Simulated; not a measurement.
# MgF2 (P4_2/mnm): B_Mg, q = 0, part 2 of 2

Wanted: the geometry of B_Mg at charge 0 in MgF2 (P4_2/mnm), and the states that it brings. We take a cell of 72 host atoms with 1 Mg taken out and 1 B put in.

Plane-wave PAW DFT, PBEsol; relaxation and single points of a defect supercell.

So far. Step 2 (Relaxing the atoms, PBEsol): Among the atoms that came to bonding distance: F15–B68 1.45 Å (from 1.99); F28–B68 1.47 Å (from 2.00); F48–B68 1.47 Å (from 2.00).

### Step 3. Single point on the relaxed structure

Level of this step: plane-wave PAW DFT, PBEsol; single point of a neutral defect supercell on the structure relaxed with PBEsol; PAW set soft_1.

Defect states can disperse in a cell of this size, so the energy is taken again at a 2×2×2 shifted mesh, on the relaxed structure. This run also reports how far each state near the gap is spread, and the spin density at the nuclei.

The sampling is now a 2×2×2 shifted mesh.

q0_M1.point/input.yaml reads:

```yaml
crystal:
  checkpoint: "../q0_M1.relax.run"
  host: checkpoint
basis:
  ecutwfc: 420
  xc_grid: 2
hamiltonian:
  xc: pbesol
  pseudopotentials: { kind: paw, paw: { folder: soft_1 }, xc_functional: pbe }
kpoints:
  mp_grid: { grid: [2, 2, 2], shift: [0.5, 0.5, 0.5] }
magnetization:
  spin_polarized: true
  initial_magnetization: 1
  spin_locking: { lock_magnetization: hard }
scf:
  occupations: { method: fermi_dirac, width: 0.01 }
  max_iter: 100
output:
  forces: true
  eigenvalues: true
  charged_corrections:
    epsilon: [2.03, 2.03, 2.06]
    static_epsilon: [5.73, 5.73, 4.84]
    defect_position: [0.5, 0.5, 0.666667]
  eigenstates: { localisation: true }
  populations: true
  efg: {}
  band_densities: [{ bands: [v1, v1] }, { bands: [c1, c1] }]
  write_density: true
  write_potential: true
  volumetric_format: npy
checkpoint:
  read: "../q0_M1.relax.run"
  write: "../q0_M1.point.run"
  compress: false
  write_wavefunctions: false
  write_every: 100000
```

Run with:

```sh
dft run input.yaml --threads 4 --pin off --max-ram 7536MiB --backend cpu --events-out ev --progress --plain --runs-dir out
```

Numbers of over 12 decimals in the logs are rounded to 6 here.

Output:

```text
[...]
crystal.checkpoint: the structure is that of <dir>, a `relax` run, at its step 12: its result, under pbesol at a charge of 0 e; 72 atoms read, 0 with a starting moment; crystal.structure_sha256 for this input is
[...]
Crystal: 72 atoms, lattice volume = 791.292 Å³
Basis set: ecut = 420 eV, 15483 PW (Γ), exchange–correlation on 128×128×128 points (8 copies of the dense FFT grid, shifted against one another)
Bands: 357, of which v1, the nominal top of the filled ones, is band 285 counted from 1 (284 counted from 0)
Symmetry: 1 space group operations
[...]
k-points: 4 of 8 (time reversal used)
[...]
Starting moments: Σ|m| = 1 μB on 72 of 72 sites; this step starts from the density that it was given
[...]
iter 1 solved again at ethr=3.37e-8 eV; its pass at ethr=3.10e-3 eV (dr2=1.92e-4 eV) is discarded
[...]
SCF iter   4: F=-82663.764479 eV  HF=-82663.764479 eV  |F-HF|=2.60e-9  |Δ(HF+E_count)|=   8.18e-9  Δρ=7.20e-7 (↑7.06e-7 ↓7.20e-7)  dr2=1.25e-8  dr2_m=1.00e-9  M=1.000 μB ∫|m|=1.020 μB  ethr=1.36e-11  ⟨swp⟩=7.0  Hψ=15092  notcnv=0
SCF 1 converged in 4 iterations: F = -82663.764479 eV  dr2 = 1.25e-8
[...]
SCF converged after 4 iterations
Magnetization: 1.0000 μB (285.0000 up, 284.0000 down)
Absolute magnetization: 1.0209 μB (∫|ρ↑−ρ↓|, with the PAW one-centre terms)
[...]
Per-site moments (μB) at R_I (Å): [(6.183089297330651e-5, 0.809886), (8.626142930110496e-6, 0.814872), (0.000214971, 0.807716), [... 69 left out ...]
Free energy (F): -82663.764479 eV
[...]
Internal energy: -82663.764479 eV  (E = F + TS)
E sigma→0 (E₀):  -82663.764479 eV
Fermi energy:    8.156260 (↑ 8.357193, ↓ 5.975735) eV
[...]
--- Forces (eV/Å), atoms counted from 1 ---
  atom   1  Mg    -0.00148779    -0.00104853    -0.00253488
  atom   2  Mg     0.00048331     0.00006645     0.00070293
  [... 12 atoms left out ...]
  atom  15  F     -0.00454001    -0.00325355     0.00177969
  [... 12 atoms left out ...]
  atom  28  F     -0.00168578     0.00065997    -0.00333180
  [... 4 atoms left out ...]
  atom  33  F     -0.00069787    -0.00001112    -0.00113223
  atom  34  F     -0.00027329     0.00083458    -0.00251583
  [... 13 atoms left out ...]
  atom  48  F      0.00457135    -0.00258356    -0.00606994
  [... 5 atoms left out ...]
  atom  54  F      0.00288380    -0.00127913    -0.00248321
  [... 1 atom left out ...]
  atom  56  Mg     0.00030603    -0.00154932    -0.00135428
  [... 5 atoms left out ...]
  atom  62  Mg     0.00256451     0.00301870     0.00058669
  [... 5 atoms left out ...]
  atom  68  B      0.00167726     0.00672875     0.01152327
  [... 2 atoms left out ...]
  atom  71  F      0.00086293     0.00091941    -0.00194155
  [... 1 atom left out ...]
  max |Σ_I F_I| component: 7.03e-5 eV/Å
--- PAW observables at the nuclei: V_zz in 10²¹ V/m², potentials from the cell's mean, atoms counted from 1 ---
  [... 28 lines on atoms farther from the defect left out ...]
  atom  15  F  V_zz =   +14.679318   η = 0.3202   by run symmetry: allowed
            electrostatic potential = -733.439783 V   contact ρ = 3115.696440 e/Å³   contact ρ_s (e/Å³): all electrons +0.942269, valence +1.027763
  [... 24 lines on atoms farther from the defect left out ...]
  atom  28  F  V_zz =   +13.968435   η = 0.4506   by run symmetry: allowed
[...]
atom  33  F  V_zz =    -5.205342   η = 0.3553   by run symmetry: allowed
[...]
atom  34  F  V_zz =    +4.744443   η = 0.4004   by run symmetry: allowed
[...]
atom  48  F  V_zz =   +13.967557   η = 0.4506   by run symmetry: allowed
[...]
atom  54  F  V_zz =    +4.746887   η = 0.4011   by run symmetry: allowed
[...]
atom  56  Mg V_zz =    -0.777518   η = 0.9236   by run symmetry: allowed
[...]
atom  62  Mg V_zz =    +0.911108   η = 0.6418   by run symmetry: allowed
[...]
atom  68  B  V_zz =    -2.182539   η = 0.0764   by run symmetry: allowed
[...]
atom  71  F  V_zz =    +3.532528   η = 0.8017   by run symmetry: allowed
[...]
--- Band table (eV; the first three rows and the last of 8) ---
[...]
[... further k-points left out ...]
--- Löwdin populations: 72 sites ---
  site symbol       q [e]    m [muB]
     0     Mg      8.3446     0.0002
     1     Mg      8.3438     0.0001
  [... 12 atoms left out ...]
    14      F      7.3985     0.0171
  [... 12 atoms left out ...]
    27      F      7.4109     0.0146
  [... 4 atoms left out ...]
    32      F      7.7755     0.0004
    33      F      7.7674     0.0174
  [... 13 atoms left out ...]
    47      F      7.4108     0.0146
  [... 5 atoms left out ...]
    53      F      7.7674     0.0174
  [... 1 atom left out ...]
    55     Mg      8.3421     0.0037
  [... 5 atoms left out ...]
    61     Mg      8.3510     0.0203
  [... 5 atoms left out ...]
    67      B      2.4795     0.8172
  [... 2 atoms left out ...]
    70      F      7.7557     0.0186
  [... 1 atom left out ...]
  spilling = 0.004388 (of n_electrons = 569.000000)
--- Band densities, each state counted as filled ---
  window                                       electrons  max residual (eV)  cut levels
  bands: [v1, v1]                    1.000000 + 1.000000             3.0e-4           0
  bands: [c1, c1]                    1.000000 + 1.000000             2.9e-4           0
```

It took 3.6 min on 4 threads of Arm Neoverse V1, shared host; peak memory 5.2 GiB.

In the SCF lines HF is the Harris–Foulkes energy and dr2 the Hartree energy of the density residual, in eV; the loop may stop once dr2 is under the threshold and the program's other checks hold. Hψ counts applications of the Hamiltonian.

Under PBEsol at a 2×2×2 shifted mesh the largest force component on this structure is 0.01 eV/Å.

From eigenstates.tsv, first k-point; energies on the run's zero. The participation number counts the atoms that a state is spread over, of 72; bands count from 0.

```
spin  band  energy (eV)  occupation  participation  largest share on  share
down   278        2.150        1.00            4.3               F71   0.43
down   279        2.381        1.00            4.6               F34   0.30
down   280        2.521        1.00            3.7               F71   0.45
down   281        2.543        1.00            3.8               F34   0.36
down   282        2.617        1.00            4.0               F34   0.33
down   283        2.730        1.00            4.1               F54   0.29
down   284        9.231        0.00           14.0               B68   0.24
down   285        9.985        0.00           12.8               B68   0.26
down   286       10.718        0.00           53.0               F27   0.03
down   287       10.748        0.00           53.7              Mg13   0.04
down   288       11.188        0.00           41.2               B68   0.09
  up   279        2.324        1.00            5.0               F34   0.27
  up   280        2.468        1.00            4.5               F34   0.31
  up   281        2.516        1.00            4.3               F71   0.36
  up   282        2.583        1.00            3.9               F54   0.34
  up   283        2.699        1.00            4.1               F71   0.30
  up   284        7.090        1.00            2.5               B68   0.61
  up   285        9.622        0.00           67.8               F11   0.02
  up   286       10.692        0.00           52.9               F27   0.03
  up   287       10.717        0.00           51.7              Mg13   0.05
  up   288       11.025        0.00           54.3               F57   0.04
  up   289       11.716        0.00           56.5               F65   0.04
```

Under PBEsol at the first k-point of a 2×2×2 shifted mesh, the highest filled state is spin up, spread over 3 of 72 atoms, and the lowest empty one, 2.14 eV above it, is spin down, spread over 14 of 72 atoms.

Löwdin populations of the atoms near the centre, and their excess over far atoms of the same element, which can also hold differences between inequivalent host sites (the log counts sites from 0):

```
atom  distance from the centre (Å)  electrons  excess
 B68                          0.64      2.479       -
 F28                          1.83      7.411  -0.365
 F48                          1.83      7.411  -0.366
 F15                          1.83      7.398  -0.378
 F71                          2.12      7.756  -0.021
 F34                          2.22      7.767  -0.009
 F54                          2.22      7.767  -0.009
Mg56                          2.92      8.342  -0.002
```

The largest moments in the atoms' spheres: B68 0.22, F15 0.02, F71 0.02, F28 0.02, F48 0.02, F54 0.02 μB.

Isotropic hyperfine couplings from the contact spin densities (Fermi contact term with core polarisation, no dipolar part), the largest:

```csv
atom,isotope,distance from the centre (Å),contact spin density (e/Å³),A (MHz)
B68,11B,0.64,4.83,1027.6
F15,19F,1.83,0.942,587.5
F28,19F,1.83,0.794,495.3
F48,19F,1.83,0.794,495.0
F71,19F,2.12,0.570,355.1
F54,19F,2.22,0.461,287.6
F34,19F,2.22,0.461,287.3
F9,19F,3.67,0.0660,41.1
F10,19F,4.13,0.0270,16.8
F12,19F,4.13,0.0269,16.8
```

Spin density in the ab plane at fractional z = 0.667, through the centre, with atoms of Mg and F within 0.45 Å of it.

Values in e/Å³, 13 rows by 16 columns, each cell a mean:
```
0.00 0.00 0.00 0.00 0.00 0.00 0.00 0.00 0.00 0.00 0.00 0.00 0.00 0.00 0.00 0.00
0.00 0.00 0.00 0.00 0.00 0.00 0.00 0.00 0.00 0.00 0.00 0.00 0.00 0.00 0.00 0.00
0.00 0.00 0.00 0.00 0.00 0.00 0.00 0.00 0.00 0.00 0.00 0.00 0.00 0.00 0.00 0.00
0.00 0.00 0.00 0.00 0.00 0.00 0.00 0.00 0.00 0.00 0.00 0.01 0.00 0.00 0.00 0.00
0.00 0.00 0.00 0.00 0.00 0.00 0.01 0.01 0.01 0.01 0.06 0.01 0.00 0.00 0.00 0.00
0.00 0.00 0.00 0.00 0.00 0.01 0.05 0.15 0.14 0.03 0.00 0.00 0.00 0.00 0.00 0.00
0.00 0.00 0.00 0.00 0.00 0.01 0.09 0.43 0.42 0.10 0.01 0.00 0.00 0.00 0.00 0.00
0.00 0.00 0.00 0.00 0.00 0.02 0.04 0.12 0.16 0.05 0.01 0.00 0.00 0.00 0.00 0.00
0.00 0.00 0.00 0.00 0.00 0.01 0.03 0.00 0.01 0.01 0.00 0.00 0.00 0.00 0.00 0.00
0.00 0.00 0.00 0.00 0.00 0.00 0.00 0.00 0.00 0.00 0.00 0.00 0.00 0.00 0.00 0.00
0.00 0.00 0.00 0.00 0.00 0.00 0.00 0.00 0.00 0.00 0.00 0.00 0.00 0.00 0.00 0.00
0.00 0.00 0.00 0.00 0.00 0.00 0.00 0.00 0.00 0.00 0.00 0.00 0.00 0.00 0.00 0.00
0.00 0.00 0.00 0.00 0.00 0.00 0.00 0.00 0.00 0.00 0.00 0.00 0.00 0.00 0.00 0.00
```
Columns run along a (9.3 Å), rows up along b (9.3 Å). Atoms in or near the plane, at fractional coordinates: Mg at (0.00, 0.00), F at (0.36, 0.36), F at (0.16, 0.16), Mg at (0.00, 0.50), F at (0.35, 0.85), F at (0.15, 0.65), Mg at (0.50, 0.00), F at (0.85, 0.35), F at (0.65, 0.15), F at (0.85, 0.85), F at (0.66, 0.66).

Valence density in the ab plane at fractional z = 0.667, through the centre, with atoms of Mg and F within 0.45 Å of it. It is the smooth field of the valence electrons, not physical close to the nuclei.

Ten steps, logarithmic in the rise over the least value, from '0' (0 e/Å³) to '9' (24 e/Å³), each cell a mean:
```
86100000011379610000001137
31000001332133200000134322
00000013675210000001367631
00000014786300000001378731
00000013564200000001256520
00011101222000001211122100
00245310000000024542100000
01477520000000137863100000
01478520000000136763100000
11355310000000013431000001
74111100000111101110000026
96100000001222100000000049
85100000112222100000001137
31000001344321100000133213
00000002576311000001367521
00000002576310000001478630
00000001354200000001356520
00012100111000001110123200
00245420000000024431000000
01478631000000137752000000
01468631000000147863000000
11245310000001135541000000
74111100000156412210000015
97200000000489710000000048
```
Columns run along a (9.3 Å), rows up along b (9.3 Å). Atoms in or near the plane, at fractional coordinates: Mg at (0.00, 0.00), F at (0.36, 0.36), F at (0.16, 0.16), Mg at (0.00, 0.50), F at (0.35, 0.85), F at (0.15, 0.65), Mg at (0.50, 0.00), F at (0.85, 0.35), F at (0.65, 0.15), F at (0.85, 0.85), F at (0.66, 0.66).

Electrostatic potential energy in the ab plane at fractional z = 0.667, through the centre, with atoms of Mg and F within 0.45 Å of it. With pseudopotentials it is smooth inside the atoms' cores, unlike the true potential.

Values in eV, 13 rows by 16 columns, each cell a mean:
```
-32  -6   7  10  10   6   1 -26 -35  -7   7  10  10   5   1 -23
  5   7   9   9  -1 -32 -19   4   4   7   9  10   2 -33 -25   5
 10  10   9   8   2 -20  -7  10  10  10  10   8   5 -15  -8  10
 10   4 -12   0   7   9  10  11  11   7 -13  -6   8   9  10  10
  7 -11 -38 -14   9  10  11  11  11   1 -33 -21   9  10   9   7
-24  -2  -1   8  11  10   8   6   9  11   6   9  11   9   3 -19
-45 -10   7  10  10   8   1 -15  -4   9  11  11  11   9  -1 -40
-10   3   8  10   8 -14 -17  -7   1   9  11  11   7 -11  -6  -6
  8   9   9   8   4 -26 -23   6   9  10  10   9  -3 -36 -23   8
 10  10   5   6   6   5   7  10  11  10   8   7   6   0   6  10
  9  -2 -35 -19   7   9   9   9   9  -2 -31 -14   8   9   9   9
 -4  -1 -19  -6  10   9   7   1  -1  -4 -25  -8  10   9   7   0
-43 -12   7  10  10   9   1 -33 -41 -11   7  10  11   9   1 -35
```
Columns run along a (9.3 Å; values clipped at the 3rd and 97th percentile), rows up along b (9.3 Å). Atoms in or near the plane, at fractional coordinates: Mg at (0.00, 0.00), F at (0.36, 0.36), F at (0.16, 0.16), Mg at (0.00, 0.50), F at (0.35, 0.85), F at (0.15, 0.65), Mg at (0.50, 0.00), F at (0.85, 0.35), F at (0.65, 0.15), F at (0.85, 0.85), F at (0.66, 0.66).

From the caveats of place-levels on the PBEsol run of this state at a 2×2×2 shifted mesh, each cut to its opening words:

- charge 0 (1 μB): its alignment with the host at atomic sites is doubtful: the mean over the far sites moves by +0.0537 eV from their farther parts to their nearer, more than [...]
- charge 0 (1 μB): the far atoms show a dipole or second moment of the defect's charge, for which the correction takes or leaves out 0.068 eV: further moments aren't read, and [...]
- charge 0 (1 μB): its displacements don't fall off away from the defect: farther atoms stand 0.026 Å off the host's places
- charge 0 (1 μB): flagged: stability check not made

### Step 4. Outcome

* charge: 0
* total moment: 1.00 μB, locked in the input
* energy gained in the first finished relaxation of this state as set up: 2.59 eV, from the randomly displaced start
* largest displacement from the ideal sites: 0.64 Å
* neighbours of B68: F 1.45, F 1.47, F 1.47, F 2.56, F 2.65, F 2.65 Å
* move of B68 off its site: 0.64 Å
* highest filled state at the first k-point: spin up, spread over 3 of 72 atoms
* lowest empty state at the first k-point: 2.14 eV above it, spin down, spread over 14 of 72 atoms
* largest contact hyperfine coupling: 1028 MHz (11B, B68)

In words: At charge 0 the cell relaxes by 2.59 eV from its start (a figure that depends in part on that start) in its first finished relaxation; after the last one (PBEsol) atoms stand up to 0.64 Å from the ideal sites; at the first k-point the highest filled state is spread over 3 of 72 atoms and the lowest empty one lies 2.14 eV above it. place-levels (PBEsol) holds charge 0 at 1 μB, and puts (+1/0) at 6.26 eV and (0/−1) at 6.63 eV above the valence top, with a gap of 6.89 eV. The energy fell by 2.594 eV from the randomly displaced start; against the sites as typed, B68 ends farthest off, by 0.64 Å, once the mean shift is taken out. B68 ends 0.64 Å from where it was put, so the defect's name tells the start alone. What this leaves open: PBEsol makes the gap too small and tends to spread out bound carriers.

[Logs are printed without paths, hosts, clocks, repeated set-up lines and the standing remarks that a program may print on its own settings, such as how far it seeks lower states.]

[Hosts, paths, dates, database ids (printed as entryN), source tags and the programs' standing remarks are cut or masked in the printed files.]

[A defect's name tells the site on which it was built; relaxed atoms can leave that site.]

[For some hosts the program warned that the k-mesh of the response run may be too coarse for force constants and the static dielectric constant; such warnings are not shown here.]
